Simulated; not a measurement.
## One crystal, many levels of theory: GaSb (F-43m)

Which level of theory is worth its cost for the gap of GaSb (F-43m)?

Calculated with an electronic-structure code; density functionals, hybrids and G0W0, plane waves, PAW.

The database entry behind the starting cell differs from later determinations by our own check (about 0.4 % long), so it need not match the best structure at ambient conditions.

**1. The starting structure**

The structure is cubic, space group F-43m (No. 216). The conventional cell has a = 6.118 Å, b = 6.118 Å, c = 6.118 Å, α = 90.00°, β = 90.00°, γ = 90.00°. Nearest to Ga lie 4 Sb at 2.65 Å. Nearest to Sb lie 4 Ga at 2.65 Å. Farther neighbours are not listed.

The cell and positions come from the Crystallography Open Database and are kept as given unless a step says otherwise. Spin-orbit coupling is left out unless a step names it.

**2. r2SCAN on the 6×6×6 mesh**

Levels along a band path, at the cheap level, show where the edges lie and whether the meshes to come will hold them.

This step: DFT, r2SCAN, plane waves, PAW; PAW set soft_1.

Contents of input.yaml:

```yaml
crystal:
  lattice:
    - [0.0, 3.059, 3.059]
    - [3.059, 0.0, 3.059]
    - [3.059, 3.059, 0.0]
  atoms:
    - { symbol: Ga, position: [0.0, 0.0, 0.0] }
    - { symbol: Sb, position: [0.25, 0.25, 0.25] }
kpoints:
  mp_grid: { grid: [6, 6, 6] }
  band_path:
    path:
      - [[0.0, 0.0, 0.0], [-0.5, -0.5, 0.0], [-0.375, -0.375, 0.25]]
      - [[-0.375, 0.0, 0.375], [0.0, 0.0, 0.0], [0.0, 0.0, 0.5], [-0.5, -0.25, 0.25], [-0.5, -0.5, 0.0]]
    npoints: 10
hamiltonian:
  xc: r2scan
  pseudopotentials: { kind: paw, paw: { folder: soft_1 } }
scf:
  occupations: { method: fermi_dirac, width: 0.02 }
  n_extra_bands: 4
output:
  eigenvalues: true
  write_density: true
  write_potential: true
  elf: true
  volumetric_format: npy
```

Run with:

```bash
$ dft run input.yaml --threads 3 --pin off --max-ram 92160MiB --backend cuda --events-out ev --progress --plain --runs-dir out --devices 1 --max-vram 13GiB
```

Numbers of over 12 decimals in the logs are rounded to 6 here.

Output:

```text
scf.n_extra_bands = 4 over 14 filled bands (N_el = 28.0): the run solves 18 bands
GPUs: using 1 of 1 available (devices: 1).
Engine: dft, x86_64-unknown-linux-gnu
Pseudopotentials: kind: paw
Pseudopotential: Ga, paw, valence charge 13, recommended cutoff 500 eV (meta_gga), soft_1/Ga.paw
Pseudopotential: Sb, paw, valence charge 15, recommended cutoff 500 eV (meta_gga), soft_1/Sb.paw
Functional definition: r2SCAN
  parameter k0 = 0.174
  parameter k1 = 0.065
  parameter a1 = 4.9479
  exchange = r2scan_x(k0 = k0, k1 = k1, a1 = a1)
  correlation = r2scan_c
device memory: the entry about to start is reckoned to put 1.1 GiB on a device that reports 40.8 GiB free (of which the cap on the GPU budget leaves the run 13.0 GiB)
GPU FFT provider: cuFFT
GPU libraries: cuBLAS 13.8.2, cuFFT 12.4.0, cuSOLVER 12.3.4
Crystal: 2 atoms, lattice volume = 57.249 Å³
Basis set: ecut = 500 eV, 1459 PW (Γ), exchange–correlation on 128×128×128 points (64 copies of the dense FFT grid, shifted against one another)
Bands: 18, of which v1, the nominal top of the filled ones, is band 14 counted from 1 (13 counted from 0)
Symmetry: 24 space group operations
Space group: F-43m (ITA 216), of the structure as read, at distance tolerance 3.9e-5 Å
k-points: 16 of 216 (time reversal used)
Non-local potential: Ga, projectors of the file, l = 0: 2, l = 1: 2, l = 2: 3, l = 3: 1
Non-local potential: Sb, projectors of the file, l = 0: 2, l = 1: 2, l = 2: 2, l = 3: 1
PAW form: soft (Blöchl's): semilocal exchange-correlation on the pseudo side does not see the compensation charge
PAW frozen core: Ga, regenerated for the run's functional (the file was generated under x = pbe(κ = 0.804, μ = 0.219515), c = pbe(β = 0.066725))
PAW frozen core: Sb, regenerated for the run's functional (the file was generated under x = pbe(κ = 0.804, μ = 0.219515), c = pbe(β = 0.066725))
PAW one-centre angular grid: Ga, 590 points (default); XC on 160 Gauss nodes
PAW one-centre angular grid: Sb, 590 points (default); XC on 160 Gauss nodes
Initial density: superposition of atomic densities (chi_scale 0.1, normalization cell, long waves kept (reshape's long-wave potential 0.00 eV rms))
Initial wavefunctions: pseudopotential atomic-orbital guess
GPU buffer pool allocated for 32768 grid points (all kernels)
GPU transforms: local potential and band sums: pruned to the plane-wave sphere, on 32×32×32
Functional: x = r2scan, c = r2scan; τ floored in thin density (d = 2e-4 eV/Å³)
iter 1 solved again at ethr=1.73e-3 eV; its pass at ethr=3.10e-3 eV (dr2=4.85e-1 eV) is discarded
SCF iter   1: F=—  HF=-10289.865782 eV  |F-HF|=—  |Δ(HF+E_count)|=         —  Δρ=3.70e-2  dr2=4.84e-1  dr2_τ=4.90e-3  ethr=1.73e-3  ⟨swp⟩=1.0  Hψ=1978  notcnv=0
preconditioner: auto → none  [insulator: Δε(μ)=0.161 eV  Ē_g=15.583 eV  σ=0.020 eV  W_gap=0.96  n_scr=14 (ndim 8)  ℏωp=20.8 eV  f_vac=0.007  D(μ)=0.03/eV (n_scr^D=0)  ε∞_Penn≈2.8]
SCF iter   2: F=—  HF=-10289.895449 eV  |F-HF|=—  |Δ(HF+E_count)|=   2.97e-2  Δρ=1.71e-2  dr2=8.81e-2  dr2_τ=8.94e-4  ethr=1.73e-3  ⟨swp⟩=2.7  Hψ=462  notcnv=0
SCF iter   3: F=—  HF=-10289.923843 eV  |F-HF|=—  |Δ(HF+E_count)|=   2.84e-2  Δρ=7.40e-3  dr2=2.46e-2  dr2_τ=1.53e-4  ethr=3.15e-4  ⟨swp⟩=2.4  Hψ=636  notcnv=0
SCF iter   4: F=—  HF=-10289.912777 eV  |F-HF|=—  |Δ(HF+E_count)|=   1.11e-2  Δρ=7.27e-4  dr2=1.47e-4  dr2_τ=5.32e-6  ethr=8.80e-5  ⟨swp⟩=3.0  Hψ=548  notcnv=0
SCF iter   5: F=—  HF=-10289.912878 eV  |F-HF|=—  |Δ(HF+E_count)|=   1.01e-4  Δρ=3.50e-4  dr2=2.47e-5  dr2_τ=5.30e-7  ethr=5.25e-7  ⟨swp⟩=2.0  Hψ=512  notcnv=0
SCF iter   6: F=—  HF=-10289.912877 eV  |F-HF|=—  |Δ(HF+E_count)|=   1.15e-6  Δρ=3.88e-5  dr2=6.03e-7  dr2_τ=1.20e-8  ethr=8.83e-8  ⟨swp⟩=2.0  Hψ=512  notcnv=0
SCF iter   7: F=-10289.912877 eV  HF=-10289.912877 eV  |F-HF|=1.73e-8  |Δ(HF+E_count)|=   9.30e-8  Δρ=1.09e-5  dr2=3.59e-8  dr2_τ=6.02e-10  ethr=3.57e-10  ⟨swp⟩=5.1  Hψ=1154  notcnv=0
SCF 1 converged in 7 iterations: F = -10289.912877 eV  dr2 = 3.59e-8
[...]
device memory: the entry about to start is reckoned to put 1.5 GiB on a device that reports 37.5 GiB free (of which the cap on the GPU budget leaves the run 13.0 GiB)
NSCF: frozen V_eff on 62 k-points, pencils in batches of 32, up to order 80
SCF converged after 7 iterations
Free energy (F): -10289.912877 eV
Harris-Foulkes:  -10289.912877 eV  (|F-HF|=1.73e-8)
Internal energy: -10289.912877 eV  (E = F + TS)
E sigma→0 (E₀):  -10289.912877 eV
Entropy (-TS):   -0.000000 eV (-0.000 meV/atom)
Fermi energy:    7.885565 eV
--- Per-component energies (eV) ---
  E_band       = -276.168264
  E_kinetic    = 273.689674
  E_local      = -3381.909574  (includes V_loc(G=0)·N_el)
  E_nonlocal   = 299.715538
  E_hartree    = 1734.538819
  E_xc         = -147.121997
  E_vxc        = -151.484152  (∫ρ·V_xc dr)
  E_paw        = -6574.759270  (= ΣΔE_a)
  E_vpaw       = -793.878907  (= ΣTr[D̂ρ^β])
  E_aug_tail   = 0.000080  (compensation charges beyond the density's cutoff)
  E_vtau       = 8.618321  (kinetic-family band-sum trace: ∫τ·v_τ [+ j·A + Jᵃ·Aᵃ] dr)
  E_ewald      = -2493.919138
  E_core_change = -0.147008  (= ΣΔE_core)
  E_smearing   = -0.000000  (= −TS)
  E_closure    = 0.000000  (closes the sum)
  Σ components = -10289.912877   (vs F -10289.912877, Δ=0.00e0)
--- Band table (eV; the first three rows and the last of 16) ---
  k-point 0: bands = [... 10 lower, -4.2861, 7.6391, 7.6391, 7.6391, 8.1100, 10.6314, 10.6314, 10.6314]
  k-point 1: bands = [... 10 lower, -3.9880, 4.9461, 7.2190, 7.2190, 8.9572, 11.2018, 11.2018, 11.9636]
  k-point 2: bands = [... 10 lower, -3.1924, 2.3311, 6.6474, 6.6474, 8.5310, 11.6838, 11.6838, 14.5572]
  k-point 15: bands = [... 10 lower, -1.6456, 0.7154, 4.3340, 4.5135, 10.4831, 10.7619, 14.1581, 14.2171]
```

Wall time 8.2 s (1 × NVIDIA H100 80GB HBM3 (shared by 6 runs) with 3 threads of AMD EPYC 7R13 (Zen 3), shared host); peak memory 0.96 GiB.

Reading the cycles: dr2 is the Hartree energy of the density residual (eV), the measure of convergence; HF is the Harris–Foulkes estimate of the energy, which meets the free energy F at convergence.

This step gave:

```
filled bands         : 14
gap                  : 0.4709 eV
valence top at       : Γ
conduction bottom at : Γ
least direct gap     : 0.4709 eV
```

The gap is direct, at Γ.

**3. r2SCAN+SOC on the 6×6×6 mesh**

The many-body steps leave out spin-orbit coupling, so its effect is taken from a two-component run, with twice the bands.

This step: DFT, r2SCAN with spin-orbit coupling, plane waves, PAW; PAW set soft_1.

Contents of input.yaml:

```yaml
crystal:
  lattice:
    - [0.0, 3.059, 3.059]
    - [3.059, 0.0, 3.059]
    - [3.059, 3.059, 0.0]
  atoms:
    - { symbol: Ga, position: [0.0, 0.0, 0.0] }
    - { symbol: Sb, position: [0.25, 0.25, 0.25] }
kpoints:
  mp_grid: { grid: [6, 6, 6] }
  band_path:
    path:
      - [0.0, 0.0, 0.0]
      - [-0.5, -0.5, 0.0]
      - [-0.375, -0.375, 0.25]
      - [-0.375, 0.0, 0.375]
      - [0.0, 0.0, 0.5]
      - [-0.5, -0.25, 0.25]
    npoints: 1
hamiltonian:
  xc: r2scan
  pseudopotentials: { kind: paw_fr, paw: { folder: soft_1 } }
scf:
  occupations: { method: fermi_dirac, width: 0.02 }
  n_extra_bands: 8
magnetization:
  noncollinear: true
  spin_orbit: true
output:
  eigenvalues: true
```

Output:

```text
[...]
GPUs: using 1 of 1 available (devices: 1).
[...]
non-collinear run that drives no moment, with spin-orbit: no starting moment large enough to seed its density (crystal.atoms[].spin), no starting occupations that ask for one, no magnetisation constraint and no magnetic field, so the semilocal B_xc is pinned to zero
[...]
GPU FFT provider: cuFFT
GPU libraries: cuBLAS 13.8.2, cuFFT 12.4.0, cuSOLVER 12.3.4
Crystal: 2 atoms, lattice volume = 57.249 Å³
Basis set: ecut = 500 eV, 1459 PW (Γ), exchange–correlation on 128×128×128 points (64 copies of the dense FFT grid, shifted against one another)
Bands: 36, of which v1, the nominal top of the filled ones, is band 28 counted from 1 (27 counted from 0)
Symmetry: 24 space group operations + 24 with time reversal
[...]
k-points: 16 of 216 (time reversal used)
[...]
NSCF: frozen V_eff on 6 k-points
SCF converged after 7 iterations
Magnetization: |M| = 0.0000 μB,  M = (+0.0000, +0.0000, +0.0000) μB
Absolute magnetization: 0.0000 μB (∫|m|)
  site 0: m = (+0.0000, +0.0000, +0.0000) μB, |m| = 0.0000 μB  (R = 1.09 Å)
  site 1: m = (+0.0000, +0.0000, +0.0000) μB, |m| = 0.0000 μB  (R = 1.09 Å)
Free energy (F): -10276.632947 eV
[...]
Internal energy: -10276.632941 eV  (E = F + TS)
E sigma→0 (E₀):  -10276.632944 eV
Entropy (-TS):   -0.000006 eV (-0.003 meV/atom)
Fermi energy:    7.994527 eV
[...]
--- Band table (eV; the first three rows and the last of 16) ---
  k-point 0: bands = [... 24 lower, 7.8592, 7.8592, 7.8592, 7.8592, 8.1160, 8.1160, 10.4917, 10.4917, ... 4 higher]
  k-point 1: bands = [... 24 lower, 6.9931, 6.9931, 7.4207, 7.4211, 8.9610, 8.9610, 11.1160, 11.1160, ... 4 higher]
  k-point 2: bands = [... 24 lower, 6.4299, 6.4299, 6.8369, 6.8371, 8.5336, 8.5336, 11.6099, 11.6099, ... 4 higher]
  k-point 15: bands = [... 24 lower, 4.1395, 4.4284, 4.5374, 4.5505, 10.3634, 10.5736, 10.7547, 10.7766, ... 4 higher]
```

Run time: 8.1 s. Hardware: 1 × NVIDIA H100 80GB HBM3 (shared by 6 runs) with 3 threads; peak memory 1 GiB; 7.4 s of CPU time.

Numbers from this step:

```yaml
gap: 0.2568 eV
valence_top_at: Γ
conduction_bottom_at: Γ
least_direct_gap: 0.2568 eV
```

The gap stands −0.21 eV against r2SCAN.

**4. HSE06 on the 4×4×4 mesh**

HSE06 mixes in a quarter of exact exchange at short range. Exchange couples all pairs of k points, which makes a full band path dear, so levels are read on the mesh and at chosen points.

This step: DFT, HSE06, plane waves, PAW; PAW set soft_1.

Contents of input.yaml:

```yaml
crystal:
  lattice:
    - [0.0, 3.059, 3.059]
    - [3.059, 0.0, 3.059]
    - [3.059, 3.059, 0.0]
  atoms:
    - { symbol: Ga, position: [0.0, 0.0, 0.0] }
    - { symbol: Sb, position: [0.25, 0.25, 0.25] }
kpoints:
  mp_grid: { grid: [4, 4, 4] }
  band_path:
    path:
      - [0.0, 0.0, 0.0]
      - [-0.5, -0.5, 0.0]
      - [-0.375, -0.375, 0.25]
      - [-0.375, 0.0, 0.375]
      - [0.0, 0.0, 0.5]
      - [-0.5, -0.25, 0.25]
    npoints: 1
hamiltonian:
  xc: hse06
  pseudopotentials: { kind: paw, paw: { folder: soft_1 } }
scf:
  occupations: { method: fixed }
  n_extra_bands: 4
output:
  eigenvalues: true
  write_density: true
  write_potential: true
  elf: true
  volumetric_format: npy
```

Output:

```text
[...]
GPUs: using 1 of 1 available (devices: 1).
[...]
davidson cushion auto → on  (no smearing: the cushion is to keep the highest requested band from converging to the state above it; pin scf.eigensolver.cushion to override)
[...]
GPU FFT provider: cuFFT
GPU libraries: cuBLAS 13.8.2, cuFFT 12.4.0, cuSOLVER 12.3.4
Crystal: 2 atoms, lattice volume = 57.249 Å³
Basis set: ecut = 420 eV, 1139 PW (Γ)
[...]
E sigma→0 (E₀):  -10272.590644 eV
Fermi energy:    7.487417 eV
[...]
--- Band table (eV; the first three rows and the last of 8) ---
  k-point 0: bands = [... 10 lower, -5.0939, 7.4874, 7.4874, 7.4874, 8.3722, 10.9370, 10.9370, 10.9370]
  k-point 1: bands = [... 10 lower, -4.4122, 3.2413, 6.7433, 6.7433, 8.9926, 11.8548, 11.8548, 13.5730]
  k-point 2: bands = [... 10 lower, -3.2822, 0.5857, 6.2438, 6.2438, 8.5557, 11.9448, 11.9448, 14.7432]
  k-point 7: bands = [... 10 lower, -2.2996, 0.2625, 3.8777, 4.1290, 12.0239, 12.4689, 12.7587, 12.9698]
[key lines of the parts left out:]
Free energy (F): -10272.590644 eV
```

Run time: 18 s. Hardware: 1 × NVIDIA H100 80GB HBM3 (shared by 6 runs) with 3 threads; peak memory 1.1 GiB; 13 s of CPU time.

This step gave:

| Quantity | Value |
| --- | --- |
| gap | 0.8848 eV |
| valence top at | Γ |
| conduction bottom at | Γ |
| least direct gap | 0.8848 eV |

The gap stands +0.41 eV against r2SCAN.

**5. HSE06+SOC on the 4×4×4 mesh**

This step: DFT, HSE06 with spin-orbit coupling, plane waves, PAW; PAW set soft_1.

input.yaml, as its differences from that of step 4:

```diff
@@ -21,6 +21,9 @@
   xc: hse06
-  pseudopotentials: { kind: paw, paw: { folder: soft_1 } }
+  pseudopotentials: { kind: paw_fr, paw: { folder: soft_1 } }
 scf:
-  occupations: { method: fixed }
-  n_extra_bands: 4
+  occupations: { method: fermi_dirac, width: 0.02 }
+  n_extra_bands: 8
+magnetization:
+  noncollinear: true
+  spin_orbit: true
 output:
```

Output:

```text
[...]
GPUs: using 1 of 1 available (devices: 1).
[...]
GPU FFT provider: cuFFT
GPU libraries: cuBLAS 13.8.2, cuFFT 12.4.0, cuSOLVER 12.3.4
Crystal: 2 atoms, lattice volume = 57.249 Å³
Basis set: ecut = 420 eV, 1139 PW (Γ)
Bands: 36, of which v1, the nominal top of the filled ones, is band 28 counted from 1 (27 counted from 0)
Symmetry: 24 space group operations + 24 with time reversal
[...]
--- Band table (eV; the first three rows and the last of 8) ---
  k-point 0: bands = [... 24 lower, 7.7308, 7.7308, 7.7308, 7.7308, 8.3756, 8.3756, 10.7861, 10.7861, ... 4 higher]
  k-point 1: bands = [... 24 lower, 6.5000, 6.5000, 6.9604, 6.9609, 8.9942, 8.9942, 11.7644, 11.7644, ... 4 higher]
  k-point 2: bands = [... 24 lower, 6.0070, 6.0070, 6.4533, 6.4533, 8.5578, 8.5578, 11.8857, 11.8857, ... 4 higher]
  k-point 7: bands = [... 24 lower, 3.6509, 4.0189, 4.1427, 4.1627, 11.7817, 12.1887, 12.4595, 12.5187, ... 4 higher]
[key lines of the parts left out:]
Magnetization: |M| = 0.0000 μB,  M = (+0.0000, +0.0000, +0.0000) μB
Free energy (F): -10269.916603 eV
Fermi energy:    8.060095 eV
```

Wall time 30 s (1 × NVIDIA H100 80GB HBM3 (shared by 6 runs) with 3 threads); peak memory 1.4 GiB.

Numbers from this step:

```yaml
gap: 0.6448 eV
valence_top_at: Γ
conduction_bottom_at: Γ
least_direct_gap: 0.6448 eV
```

The gap stands −0.24 eV against HSE06.

(Continued in part 2 of 2.)

[Paths, hosts, dates, memory and timing lines, banners, echoed tables and standing remarks are left out of the program output.]

[Logs are printed without paths, hosts, clocks, repeated set-up lines and the standing remarks that a program may print on its own settings, such as how far it seeks lower states.]

[Runs of the session that timed out or met a known fault of the program may be left out.]

[Cells called generated may have been cut or substituted from an entry of the Crystallography Open Database or the Materials Project.]

[Hosts, paths, dates, database ids (printed as entryN), source tags and the programs' standing remarks are cut or masked in the printed files.]
